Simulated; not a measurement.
# Na2S: valence-band photoemission

What would valence photoemission of Na2S look like, and what sets its shape?

Method: DFT, PBE, plane-wave PAW, default files, scalar-relativistic, in the first sound run; inputs show where later runs differ.

The database entry behind the starting cell differs from later determinations by our own check (about 0.15 % long), so it need not match the best structure at ambient conditions.

**1. Starting point**

The structure is cubic, space group Fm-3m (No. 225). Conventional cell: a = 6.547 Å, b = 6.547 Å, c = 6.547 Å, α = 90.00°, β = 90.00°, γ = 90.00°. Nearest to S lie 8 Na at 2.83 Å. Nearest to Na lie 4 S at 2.83 Å. Farther neighbours and most contacts between anions are not listed.

**2. Self-consistent run, DOS and bands**

First the ground state, then the DOS by atom and shell, which the cross sections turn into spectra. The DOS is taken on a denser mesh than the density.

Input file input.yaml:

```yaml
crystal:
  lattice:
    - [0.0, 3.2735, 3.2735]
    - [3.2735, 0.0, 3.2735]
    - [3.2735, 3.2735, 0.0]
  atoms:
    - { symbol: S, position: [0.0, 0.0, 0.0] }
    - { symbol: Na, position: [0.75, 0.75, 0.75] }
    - { symbol: Na, position: [0.25, 0.25, 0.25] }
kpoints:
  mp_grid: { grid: [8, 8, 8] }
  band_path:
    path:
      - [[0.0, 0.0, 0.0], [0.5, 0.0, 0.5], [0.625, 0.25, 0.625]]
      - [[0.375, 0.375, 0.75], [0.0, 0.0, 0.0], [0.5, 0.5, 0.5], [0.5, 0.25, 0.75], [0.5, 0.0, 0.5]]
    npoints: 15
scf:
  occupations: { method: fermi_dirac, width: 0.02 }
  n_extra_bands: 10
hamiltonian:
  xc: pbe
  pseudopotentials: { kind: paw }
output:
  forces: true
  stress: true
  dos:
    projected: true
    de: 0.05
    e_range: [-28, 12]
    nscf_kmesh: { grid: [12, 12, 12] }
  fatbands: true
```

The run is started by

```console
dft run input.yaml --threads 2 --pin off --max-ram 4096MiB --backend cpu --events-out ev --progress --plain --runs-dir out
```

Numbers of over 12 decimals in the logs are rounded to 6 here.

What it wrote:

```text
scf.n_extra_bands = 10 over 12 filled bands (N_el = 24.0): the run solves 22 bands
Engine: dft, aarch64-unknown-linux-gnu
Pseudopotentials: kind: paw
Pseudopotential: S, paw, valence charge 6, recommended cutoff 420 eV (normal), S.paw
Pseudopotential: Na, paw, valence charge 9, recommended cutoff 420 eV (normal), Na.paw
Functional definition: PBE
  parameter kappa = 0.804
  parameter beta = 0.066725
  exchange = pbe_x(kappa = kappa, mu = beta*pi^2/3)
  correlation = pbe_c(beta = beta)
Crystal: 3 atoms, lattice volume = 70.156 Å³
Basis set: ecut = 420 eV, 1363 PW (Γ), exchange–correlation on 64×64×64 points (8 copies of the dense FFT grid, shifted against one another)
Bands: 22, of which v1, the nominal top of the filled ones, is band 12 counted from 1 (11 counted from 0)
Symmetry: 48 space group operations
Space group: Fm-3m (ITA 225), of the structure as read, at distance tolerance 4.1e-5 Å
k-points: 29 of 512
Non-local potential: S, projectors of the file, l = 0: 2, l = 1: 2, l = 2: 2
Non-local potential: Na, projectors of the file, l = 0: 3, l = 1: 2, l = 2: 1
PAW form: soft (Blöchl's): semilocal exchange-correlation on the pseudo side does not see the compensation charge
PAW one-centre angular grid: S, 110 points (default); XC on 64 Gauss nodes
PAW one-centre angular grid: Na, 110 points (default); XC on 64 Gauss nodes
Initial density: superposition of atomic densities (neutral atoms: chi_scale 0, normalization atom), corrected by the library's trained network
Initial wavefunctions: pseudopotential atomic-orbital guess
Functional: x = pbe(κ = 0.804, μ = 0.219515), c = pbe(β = 0.066725)
SCF iter   1: F=—  HF=-3878.143126 eV  |F-HF|=—  |Δ(HF+E_count)|=         —  Δρ=4.06e-4  dr2=2.05e-4  ethr=1.77e-3  ⟨swp⟩=6.0  Hψ=2866  notcnv=0  defer=14
preconditioner: auto → none  [insulator: Δε(μ)=2.463 eV  Ē_g=12.796 eV  σ=0.020 eV  W_gap=1.00  n_scr=14 (ndim 8)  ℏωp=12.5 eV  f_vac=0.119  D(μ)=0.00/eV (n_scr^D=0)  ε∞_Penn≈2.0]
SCF iter   2: F=—  HF=-3878.142551 eV  |F-HF|=—  |Δ(HF+E_count)|=   5.75e-4  Δρ=4.83e-4  dr2=3.65e-4  ethr=8.53e-7  ⟨swp⟩=2.7  Hψ=1331  notcnv=0  defer=95
SCF iter   3: F=—  HF=-3878.142465 eV  |F-HF|=—  |Δ(HF+E_count)|=   8.52e-5  Δρ=1.84e-4  dr2=4.70e-5  ethr=8.53e-7  ⟨swp⟩=2.0  Hψ=627  notcnv=0  defer=95
SCF iter   4: F=—  HF=-3878.142387 eV  |F-HF|=—  |Δ(HF+E_count)|=   7.85e-5  Δρ=4.24e-5  dr2=3.00e-6  ethr=1.96e-7  ⟨swp⟩=2.7  Hψ=752  notcnv=0  defer=95
SCF iter   5: F=—  HF=-3878.142390 eV  |F-HF|=—  |Δ(HF+E_count)|=   2.91e-6  Δρ=5.94e-5  dr2=4.81e-6  ethr=1.25e-8  ⟨swp⟩=2.0  Hψ=639  notcnv=0  defer=95
SCF iter   6: F=—  HF=-3878.142388 eV  |F-HF|=—  |Δ(HF+E_count)|=   1.46e-6  Δρ=1.45e-5  dr2=2.69e-7  ethr=1.25e-8  ⟨swp⟩=2.0  Hψ=631  notcnv=0  defer=95
SCF iter   7: F=-3878.142388 eV  HF=-3878.142388 eV  |F-HF|=2.59e-8  |Δ(HF+E_count)|=   7.52e-8  Δρ=4.95e-6  dr2=3.30e-8  ethr=4.17e-10  ⟨swp⟩=7.9  Hψ=2362  notcnv=0
SCF 1 converged in 7 iterations: F = -3878.142388 eV  dr2 = 3.30e-8
  greatest PAW one-centre occupation: 0.999 electrons in one spin orbital (limit 2), on the Na atom at site 2 (counted from 0), in its partial waves of l = 0
NSCF: frozen V_eff on 92 k-points
NSCF: frozen V_eff on 72 k-points
SCF converged after 7 iterations
Free energy (F): -3878.142388 eV
Harris-Foulkes:  -3878.142388 eV  (|F-HF|=2.59e-8)
Internal energy: -3878.142388 eV  (E = F + TS)
E sigma→0 (E₀):  -3878.142388 eV
Fermi energy:    3.283934 eV
--- Per-component energies (eV) ---
  E_band       = -443.302293
  E_kinetic    = 349.546746
  E_local      = -2823.129366  (includes V_loc(G=0)·N_el)
  E_nonlocal   = 258.694306
  E_hartree    = 1022.672706
  E_xc         = -176.446645
  E_vxc        = -189.395596  (∫ρ·V_xc dr)
  E_paw        = -1126.527321  (= ΣΔE_a)
  E_vpaw       = -84.361403  (= ΣTr[D̂ρ^β])
  E_aug_tail   = -0.000056  (compensation charges beyond the density's cutoff)
  E_ewald      = -1382.952759
  E_smearing   = -0.000000  (= −TS)
  E_closure    = -0.000000  (closes the sum)
  Σ components = -3878.142388   (vs F -3878.142388, Δ=0.00e0)
--- Forces (eV/Å), atoms counted from 1 ---
  atom   1  S     -0.00000000     0.00000000    -0.00000000
  atom   2  Na    -0.00000000     0.00000000    -0.00000000
  atom   3  Na    -0.00000000     0.00000000    -0.00000000
  max |Σ_I F_I| component: 1.04e-17 eV/Å
--- Stress (GPa, compression-positive) ---
        0.276760       0.000000       0.000000
        0.000000       0.276760       0.000000
        0.000000       0.000000       0.276760
  P = ⅓ Tr σ = 0.2768 GPa (2.768 kbar)
--- Band table (eV; the first three rows and the last of 29) ---
  k-point 0: bands = [... 8 lower, -8.1174, 2.0170, 2.0170, 2.0170, 4.4957, 9.7300, 9.7300, 9.7300, ... 6 higher]
  k-point 1: bands = [... 8 lower, -8.0836, 1.6471, 1.9966, 1.9966, 4.9711, 9.5066, 9.8241, 9.8241, ... 6 higher]
  k-point 2: bands = [... 8 lower, -7.9999, 1.0204, 1.9489, 1.9489, 5.8462, 9.0467, 9.6533, 9.6533, ... 6 higher]
  k-point 28: bands = [... 8 lower, -7.8003, 1.0041, 1.0041, 1.4388, 6.8250, 9.2161, 9.2161, 9.2825, ... 6 higher]
```

Elapsed: 4.5 s, on 2 threads of Arm Neoverse V2, shared host; peak memory 0.32 GiB.

This step gave:

```yaml
free_energy: -3878.1424 eV
fermi_energy: 3.284 eV
symmetry_operations: 48
pressure: 0.2768 GPa
gap_on_the_k_mesh: 2.479 eV
zero_of_energy: valence-band maximum
share_of_occupied_states_in_no_projected_shell: 0.0043 of the occupied states in the window
gap_on_the_path: 2.479 eV
least_direct_gap_on_the_path: 2.479 eV
valence_top_on_path: 0 eV
```

Electronic bands along the path, in eV, zero at the valence-band maximum; v1 is the highest filled band, c1 the lowest empty one:

```tsv
point	v4	v3	v2	v1	c1	c2
Γ	-10.13	0.00	0.00	0.00	2.48	7.71
0.47 of the way	-9.99	-0.90	-0.22	-0.22	3.97	6.79
X	-9.82	-1.46	-0.46	-0.46	3.84	5.99
0.47 of the way	-9.82	-1.41	-0.59	-0.43	4.03	6.14
U	-9.82	-1.22	-0.92	-0.35	4.54	6.40
jump to K	-9.82	-1.22	-0.92	-0.35	4.54	6.40
0.47 of the way	-9.96	-1.14	-0.43	-0.07	4.54	6.64
Γ	-10.13	0.00	0.00	0.00	2.48	7.71
0.47 of the way	-10.03	-0.92	-0.06	-0.06	3.71	7.09
L	-9.89	-1.64	-0.13	-0.13	4.78	6.44
0.53 of the way	-9.85	-1.38	-0.66	-0.29	5.30	5.80
W	-9.82	-1.01	-1.01	-0.58	4.81	7.20
0.47 of the way	-9.82	-1.32	-0.66	-0.53	4.29	6.39
X	-9.82	-1.46	-0.46	-0.46	3.84	5.99
```

Of the projections kept (S s, S p, Na s, not projected), the largest for each band there; the rest of the weight can lie on other orbitals:

```tsv
point	v4	v3	v2	v1	c1	c2
Γ	S s 0.71	S p 0.99	S p 0.99	S p 0.99	Na s 0.71	not projected 1.00
X	S s 0.99	S p 0.74	S p 0.97	S p 0.97	not projected 1.00	Na s 0.93
U	S s 0.98	S p 0.79	S p 0.87	S p 0.98	not projected 0.99	Na s 0.80
K	S s 0.98	S p 0.79	S p 0.87	S p 0.98	not projected 0.99	Na s 0.80
Γ	S s 0.71	S p 0.99	S p 0.99	S p 0.99	Na s 0.71	not projected 1.00
L	S s 0.87	S p 0.71	S p 0.98	S p 0.98	Na s 0.85	Na s 0.57
```

The electronic bands as a text plot (rows in eV, shown from -8.0 to 5.6 only):

```
    5.3 |                   +++                     ++++
    4.8 |                 ++   ++              +++++    +++++
    4.2 |     ++++++   +++                   ++              +++
    3.6 |    +      +++          ++        ++                   +
    3.1 |  ++                      ++    ++
    2.5 |++                          ++++
    1.9 |
    1.4 |
    0.8 |
    0.2 |***                     ************
   -0.3 | ****************************  ***  ********************
   -0.9 |     ***       ******* ***        **         ********
   -1.5 |        *********  ****             ***********    *****
   -2.0 |
   -2.6 |
   -3.2 |
   -3.7 |
   -4.3 |
   -4.9 |
   -5.4 |
   -6.0 |
   -6.6 |
   -7.1 |
   -7.7 |
         Γ           X  U|K            Γ         L        W     X
```

The DOS has structure finer than the step of the table below, so its rows give means over 1 eV, whole bins alone (the curve runs from -23.8 to 11.9 eV). Peaks (eV: height): total -22.3: 92.6, -9.9: 12.8; S 3p -1.3: 4.62, -0.2: 7.13; S 3s -9.9: 11.9; Na 3s -9.9: 0.827, -1.3: 1.24, 6.3: 2.01, 7.2: 1.85; Na 3p* 7.3: 2.71, 7.8: 2.66, 9.5: 2.41, 10.8: 2.23.

* holds the states left over by the projection beside any projected weight of its own. DOS against E, zero at the valence-band maximum; means over each step; values in states/eV/cell:

```tsv
E (eV)	total	S 3p	S 3s	Na 3s	Na 3p*	Na 2p
-23	0	0	0	0	0	0
-22	12.0	0.0112	0.00255	0.00822	0	12.0
-21	0	0	0	0	0	0
-20	0	0	0	0	0	0
-19	0	0	0	0	0	0
-18	0	0	0	0	0	0
-17	0	0	0	0	0	0
-16	0	0	0	0	0	0
-15	0	0	0	0	0	0
-14	0	0	0	0	0	0
-13	0	0	0	0	0	0
-12	0	0	0	0	0	0
-11	0	0	0	0	0	0
-10	2.00	2.2e-4	1.78	0.213	0.00957	0
-9	0	0	0	0	0	0
-8	0	0	0	0	0	0
-7	0	0	0	0	0	0
-6	0	0	0	0	0	0
-5	0	0	0	0	0	0
-4	0	0	0	0	0	0
-3	0	0	0	0	0	0
-2	0.129	0.0947	5.3e-4	0.0332	8.4e-4	0
-1	2.94	2.41	0.0286	0.466	0.0349	0
0	2.93	2.84	0.00243	0.0285	0.0594	0
1	0	0	0	0	0	0
2	1.3e-4	0	3.5e-5	8.8e-5	0	0
3	0.0820	0.0111	0.0182	0.0515	0.00113	0
4	0.664	0.0866	0.0605	0.274	0.244	0
5	1.25	0.118	0.0616	0.494	0.580	0
6	1.36	0.0872	0.0230	0.804	0.446	0
7	2.41	0.150	0.0109	1.04	1.21	0
8	2.10	0.0728	0.00372	0.224	1.80	0
9	1.43	0.0188	6.1e-4	0.0291	1.38	0
10	1.36	0.00957	7.0e-4	0.0170	1.33	0
11	1.87	0.00859	0.00206	0.0258	1.83	0
```

Sums over each group's atoms; a table of it gives point samples, which can step over narrow peaks. The DOS of the group by E, zero at the valence-band maximum; values in states/eV:

```tsv
E (eV)	S1: S 3p	S1: S 3s	Na2: Na 3s	Na2: Na 2p
-23	0	0	0	0
-22	0.00146	2.4e-5	6.8e-4	0
-21	0	0	0	0
-20	0	0	0	0
-19	0	0	0	0
-18	0	0	0	0
-17	0	0	0	0
-16	0	0	0	0
-15	0	0	0	0
-14	0	0	0	0
-13	0	0	0	0
-12	0	0	0	0
-11	0	0	0	0
-10	5.6e-4	4.48	0.535	0
-9	0	0	0	0
-8	0	0	0	0
-7	0	0	0	0
-6	0	0	0	0
-5	0	0	0	0
-4	0	0	0	0
-3	0	0	0	0
-2	0	0	0	0
-1	1.45	0.0282	0.286	0
0	2.55	7.1e-4	0.00584	0
1	0	0	0	0
2	0	0	0	0
3	0.00948	0.0186	0.0508	0
4	0.0765	0.0575	0.238	0
5	0.143	0.0753	0.650	0
6	0.0972	0.0316	0.733	0
7	0.112	0.0138	0.985	0
8	0.0822	0.00382	0.227	0
9	0.0142	4.3e-4	0.0198	0
10	0.00587	5.5e-4	0.0105	0
11	0.00955	0.00241	0.0282	0
```

Simulated valence spectra by photon energy, shown to 13 eV, since a deeper line would dwarf them at some energies; the 100 % can be that line's tail at the edge; this run's widths, added to any smearing of the DOS itself: Gaussian 0.35 eV, Lorentzian 0.05 eV plus 0.05 an eV of depth. Table of intensity by binding energy, zero at the valence-band maximum; values in % of the maximum within 13 eV:

```tsv
binding energy (eV)	21.2 eV	60 eV	900 eV	1486.7 eV	8047.8 eV
-1	0.550	1.13	0.777	0.629	0.196
0	48.1	48.3	48.1	38.3	8.20
1	34.7	36.2	37.2	30.7	8.74
2	1.80	2.61	2.24	1.85	0.600
3	0.299	1.17	0.700	0.600	0.283
4	0.131	1.12	0.607	0.543	0.318
5	0.0744	1.21	0.676	0.634	0.428
6	0.0481	1.39	0.868	0.859	0.650
7	0.0336	1.70	1.30	1.37	1.15
8	0.0249	2.40	2.56	2.88	2.64
9	-	5.83	10.1	12.1	11.8
10	-	34.2	75.6	92.0	91.9
11	-	5.03	6.91	8.05	7.69
12	-	3.57	2.52	2.62	2.16
```

Maxima picked by a test of local sharpness, so broad peaks and shoulders can be missing; peaks within 0.45 eV of a curve's cut are left out. Valence peaks, by row:

```tsv
photon energy (eV)	binding energy (eV)	height (% of the maximum within 13 eV)	main shell	its share (%)
21.2	1.276	46.25	S 3p	97.55
21.2	0.2759	100	S 3p	99.79
60	22.23	829	Na 2p	99.98
60	9.876	36.91	S 3s	93.08
60	1.276	48.13	S 3p	92.78
60	0.2759	100	S 3p	98.77
900	22.23	234.4	Na 2p	99.9
900	9.876	82.17	S 3s	98.2
900	1.276	49.93	S 3p	89.7
900	0.2759	100	S 3p	99.05
1487	22.23	153.4	Na 2p	99.84
1487	9.876	100	S 3s	98.64
1487	1.276	41.36	S 3p	86.1
1487	0.2759	79.74	S 3p	98.77
8048	22.23	20.11	Na 2p	99.14
8048	9.876	100	S 3s	99.27
8048	1.276	12.04	S 3p	61.83
8048	0.2759	17.2	S 3p	95.71
```

The intensity has structure finer than the step of the table below, so its rows give means over 1 eV, whole bins alone (the curve runs from -23.8 to 1.45 eV). Peaks (eV: height): S K-beta -0.5: 99.9; S L2,3 -9.9: 99.6.

Shapes are the site's partial DOS without matrix elements, which overweights lines from ligand s bands. Table of intensity by emission energy less the core level's binding energy, zero at the valence-band maximum; means over each step; values in % of the unpolarised maximum:

```tsv
emission energy less the core level's binding energy (eV)	S K-beta	S L2,3
-23	0.138	0.129
-22	0.176	0.168
-21	0.110	0.132
-20	0.0780	0.136
-19	0.0727	0.161
-18	0.0754	0.201
-17	0.0819	0.261
-16	0.0912	0.353
-15	0.103	0.508
-14	0.118	0.794
-13	0.138	1.42
-12	0.163	3.36
-11	0.197	18.1
-10	0.243	82.4
-9	0.303	29.4
-8	0.391	4.36
-7	0.527	1.66
-6	0.750	0.889
-5	1.16	0.557
-4	2.05	0.385
-3	4.91	0.293
-2	23.7	0.670
-1	76.2	1.90
0	73.0	0.497
```

Shapes are the site's partial DOS without matrix elements, which overweights lines from ligand s bands. Emission peaks, by row:

```tsv
line	energy (eV)	height (%)
S K-beta	-0.4259	100
S L2,3	-9.876	100
```

The spectra weight each projected shell by its atomic cross section (Dirac–Hartree–Slater) and angular factor, for unpolarised light with the analyser at 60° from the beam. Broadening, on top of any smearing of the DOS itself: a Gaussian of 0.35 eV and a Lorentzian of 0.05 eV plus 0.05 times the binding energy (full widths), Fermi edge at 300 K. Curves are cut 10 eV under the photon energy, above any shell that the free atom's threshold puts out of reach, or at the lower edge of the window: 8.8 eV at 21.2 eV, 23.8 eV at 60 eV, 23.8 eV at 900 eV, 23.8 eV at 1486.7 eV and 23.8 eV at 8047.8 eV. A star in tables and legends marks shells that hold the states left over by the projection (0.4 % of the filled ones), a stand-in for orbitals that the files don't project on. Dipole terms alone, which is rough above 3 keV; no background, satellites or final-state effects.

How the area divides among the shells (%):

```tsv
shell	21.2 eV	60 eV	900 eV	1486.7 eV	8047.8 eV
S 3s	0.0	2.2	14.0	22.6	65.8
S 3p	99.0	5.9	15.8	16.6	10.0
Na 3s	0.9	0.1	0.6	0.8	1.6
Na 2p	0.0	91.8	69.6	60.0	22.6
```

Cross sections used, in Mb an electron:

```tsv
shell	21.2 eV	60 eV	900 eV	1486.7 eV	8047.8 eV
S 3s	-	0.19	0.0028	9.8e-4	1.5e-5
S 3p	1.1	0.18	0.0011	2.5e-4	8.4e-7
Na 3s	0.098	0.028	2.8e-4	8.5e-5	8.8e-7
Na 2p	-	1.3	0.0023	4.4e-4	9.0e-7
```

At this level the gap is 2.48 eV on the path.

**3. With r²SCAN**

This step: DFT, r2SCAN, plane-wave PAW, default files, scalar-relativistic.

The run is repeated with r²SCAN on the same cell, to see how much the levels hang on the functional.

input.yaml: that of step 2 with these lines changed.

```diff
@@ -20,3 +20,3 @@
 hamiltonian:
-  xc: pbe
+  xc: r2scan
   pseudopotentials: { kind: paw }
```

What it wrote:

```text
[...]
Crystal: 3 atoms, lattice volume = 70.156 Å³
Basis set: ecut = 500 eV, 1807 PW (Γ), exchange–correlation on 144×144×144 points (64 copies of the dense FFT grid, shifted against one another)
Bands: 22, of which v1, the nominal top of the filled ones, is band 12 counted from 1 (11 counted from 0)
Symmetry: 48 space group operations
[...]
k-points: 29 of 512
[...]
SCF iter   1: F=—  HF=-3886.850602 eV  |F-HF|=—  |Δ(HF+E_count)|=         —  Δρ=7.52e-3  dr2=1.79e-2  dr2_τ=3.51e-3  ethr=1.77e-3  ⟨swp⟩=6.0  Hψ=2858  notcnv=0  defer=14
[...]
SCF iter   6: F=-3886.863723 eV  HF=-3886.863723 eV  |F-HF|=8.87e-9  |Δ(HF+E_count)|=   3.40e-7  Δρ=3.41e-6  dr2=1.37e-8  dr2_τ=6.81e-10  ethr=4.17e-10  ⟨swp⟩=7.7  Hψ=2787  notcnv=0
SCF 1 converged in 6 iterations: F = -3886.863723 eV  dr2 = 1.37e-8
[...]
NSCF: frozen V_eff on 92 k-points
[...]
SCF converged after 6 iterations
Free energy (F): -3886.863723 eV
[...]
Internal energy: -3886.863723 eV  (E = F + TS)
E sigma→0 (E₀):  -3886.863723 eV
Fermi energy:    3.256952 eV
[...]
--- Stress (GPa, compression-positive) ---
       -0.485980       0.000000      -0.000000
       -0.000000      -0.485980      -0.000000
       -0.000000       0.000000      -0.485980
  P = ⅓ Tr σ = -0.4860 GPa (-4.860 kbar)
--- Band table (eV; the first three rows and the last of 29) ---
  k-point 0: bands = [... 8 lower, -8.8519, 1.7139, 1.7139, 1.7139, 4.7440, 10.0894, 10.0894, 10.0894, ... 6 higher]
  k-point 1: bands = [... 8 lower, -8.8175, 1.3675, 1.6939, 1.6939, 5.2019, 9.8802, 10.1785, 10.1785, ... 6 higher]
  k-point 2: bands = [... 8 lower, -8.7327, 0.7476, 1.6472, 1.6472, 6.0943, 9.4005, 9.9281, 9.9281, ... 6 higher]
  k-point 28: bands = [... 8 lower, -8.5298, 0.7222, 0.7222, 1.1370, 6.8754, 9.5810, 9.6645, 9.6645, ... 6 higher]
```

Wall time 9.2 s (2 threads); peak memory 0.53 GiB.

This step gave:

```yaml
free_energy: -3886.8637 eV
fermi_energy: 3.257 eV
pressure: -0.4860 GPa
gap_on_the_k_mesh: 3.030 eV
share_of_occupied_states_in_no_projected_shell: 0.0045 of the occupied states in the window
gap_on_the_path: 3.030 eV
least_direct_gap_on_the_path: 3.030 eV
```

The electronic bands at the labelled points (eV, zero at the valence-band maximum; v1 is the highest filled band, c1 the lowest empty one):

```tsv
point	v4	v3	v2	v1	c1
Γ	-10.57	0.00	0.00	0.00	3.03
0.47 of the way	-10.43	-0.86	-0.22	-0.22	4.46
X	-10.24	-1.43	-0.46	-0.46	4.19
0.47 of the way	-10.24	-1.38	-0.59	-0.43	4.38
U	-10.25	-1.20	-0.91	-0.35	4.91
jump to K	-10.25	-1.20	-0.91	-0.35	4.91
0.47 of the way	-10.38	-1.11	-0.42	-0.07	5.08
Γ	-10.57	0.00	0.00	0.00	3.03
0.47 of the way	-10.46	-0.89	-0.06	-0.06	4.26
L	-10.32	-1.62	-0.13	-0.13	5.46
0.53 of the way	-10.28	-1.36	-0.65	-0.29	5.68
W	-10.24	-0.99	-0.99	-0.58	5.16
0.47 of the way	-10.24	-1.29	-0.65	-0.53	4.65
X	-10.24	-1.43	-0.46	-0.46	4.19
```

Of the projections kept (S s, S p, Na s, not projected), the largest for each band there; the rest of the weight can lie on other orbitals:

```tsv
point	v4	v3	v2	v1	c1
Γ	S s 0.71	S p 0.99	S p 0.99	S p 0.99	Na s 0.70
X	S s 0.99	S p 0.76	S p 0.97	S p 0.97	not projected 1.00
U	S s 0.98	S p 0.81	S p 0.88	S p 0.98	not projected 0.97
K	S s 0.98	S p 0.81	S p 0.88	S p 0.98	not projected 0.97
Γ	S s 0.71	S p 0.99	S p 0.99	S p 0.99	Na s 0.70
L	S s 0.87	S p 0.72	S p 0.98	S p 0.98	Na s 0.85
```

The electronic bands as a text plot (rows in eV, shown from -8.0 to 6.0 only):

```
    5.7 |                  ++++                  +++++++
    5.1 |                 +    ++             +++       +++++
    4.5 |     ++++++   +++       +          ++               +++
    4.0 |   ++      +++           ++      ++                    +
    3.4 | ++                        ++  ++
    2.8 |+                            ++
    2.2 |
    1.6 |
    1.0 |
    0.5 |
   -0.1 |**********     ********************************
   -0.7 |    ***   ******* *********      ***        ************
   -1.3 |       *****************            ****  ******* ******
   -1.9 |                                        **
   -2.5 |
   -3.0 |
   -3.6 |
   -4.2 |
   -4.8 |
   -5.4 |
   -6.0 |
   -6.5 |
   -7.1 |
   -7.7 |
         Γ           X  U|K            Γ         L        W     X
```

Simulated valence spectra by photon energy, shown to 13 eV, since a deeper line would dwarf them at some energies; the 100 % can be that line's tail at the edge; this run's widths, added to any smearing of the DOS itself: Gaussian 0.1 eV, Lorentzian 0.05 eV. Intensity against binding energy, zero at the valence-band maximum; values in % of the maximum within 13 eV:

```tsv
binding energy (eV)	21.2 eV	100 eV	1486.7 eV	9251.7 eV
-1	0.313	0.307	0.0713	0.0153
0	29.6	27.5	6.40	1.18
1	20.2	19.1	4.89	1.31
2	0.567	0.553	0.136	0.0343
3	0.132	0.148	0.0351	0.0105
4	0.0610	0.0849	0.0201	0.00802
5	0.0355	0.0656	0.0164	0.00868
6	0.0232	0.0607	0.0173	0.0116
7	0.0164	0.0652	0.0231	0.0183
8	0.0122	0.0840	0.0407	0.0364
9	0.00946	0.162	0.116	0.112
10	-	2.74	2.69	2.69
11	-	0.503	0.444	0.439
12	-	0.142	0.0735	0.0686
```

Spectra as before, but with a recipe of its own (widths, and in some runs the light), which changes peak heights and what is resolved: Gaussian 0.1 eV, Lorentzian 0.05 eV plus 0 times the binding energy, unpolarised light, analyser at 60°, Fermi edge at 20 K; some photon energies differ too.

The two runs compared:

```tsv
quantity	this run	base run	difference
gap on the path (eV)	3.0301	2.4786	0.551
least direct gap on the path (eV)	3.0301	2.4786	0.551
gap on the k-mesh (eV)	3.0301	2.4786	0.551
```

One result that differs is the gap on the path, 3.03 eV against 2.48 eV.

At this level the gap is 3.03 eV on the path.

[end of part 1 of 3]

[Logs are printed without paths, hosts, clocks, repeated set-up lines and the standing remarks that a program may print on its own settings, such as how far it seeks lower states.]

[Hosts, paths, dates, database ids (printed as entryN), source tags and the programs' standing remarks are cut or masked in the printed files.]

[Maps of the electrostatic potential energy from the program leave out the sawtooth potential of an applied field or a dipole correction, so their vacuum need not be flat; work functions include it.]

[Peak lists hold at most the 14 tallest peaks of each spectrum; further lines can be left out.]
